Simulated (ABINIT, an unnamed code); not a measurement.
An input for ABINIT 10.8.3 (HgO (P3_221)):

```
acell 3*1.0 Angstrom
rprim 
  3.747305833896 0.000000000026 0.000000000000
  -1.873652916970 3.245262047891 0.000000000000
  0.000000000000 0.000000000000 8.899035000000
ntypat 2
znucl 80 8
natom 6
typat 1 1 1 2 2 2
xred 
  0.765327000000 0.765327000000 -0.000000000000
  0.234673000000 0.000000000000 0.666666666667
  0.000000000000 0.234673000000 0.333333333333
  0.444925000000 0.444925000000 0.500000000000
  0.555075000000 0.000000000000 0.166666666667
  0.000000000000 0.555075000000 0.833333333333
pp_dirpath "pseudos"
pseudos "Hg.upf, O.upf"
ecut 36
ngkpt 3 3 2
nshiftk 1
shiftk 0 0 0
kptopt 1
chksymbreak 0
istwfk *1
occopt 1
irdwfk 1
optdriver 3
nband 170
ecuteps 5.2
inclvkb 2
awtr 1
symchi 1
indata_prefix "in"
outdata_prefix "out"
tmpdata_prefix "tmp"
```

```sh
OMP_NUM_THREADS=1 mpirun -n 8 abinit run.abi > log
```

Q: Estimate wall time and host memory on 8 MPI ranks of AMD EPYC 7R43, shared host.

It took 85 s; on shared hardware allow 43 s to 2.8 min. Peak host memory was 3.1 GiB.

[Paths, hosts, dates, memory and timing lines, banners, echoed tables and standing remarks are left out of the program output.]

[Logs are printed without paths, hosts, clocks, repeated set-up lines and the standing remarks that a program may print on its own settings, such as how far it seeks lower states.]

[Runs of the session that timed out or met a known fault of the program may be left out.]

[Hosts, paths, dates, database ids (printed as entryN), source tags and the programs' standing remarks are cut or masked in the printed files.]

[G0W0 gaps are taken among the corrected bands and points alone; a level outside them can change the order at an edge.]

[Where the unnamed code stands beside ABINIT at settings called matched, ABINIT's density can come from a denser mesh and the files from another edition; pairs whose starting gaps differed by over 0.03 eV were left out, so agreement reads better than it is.]
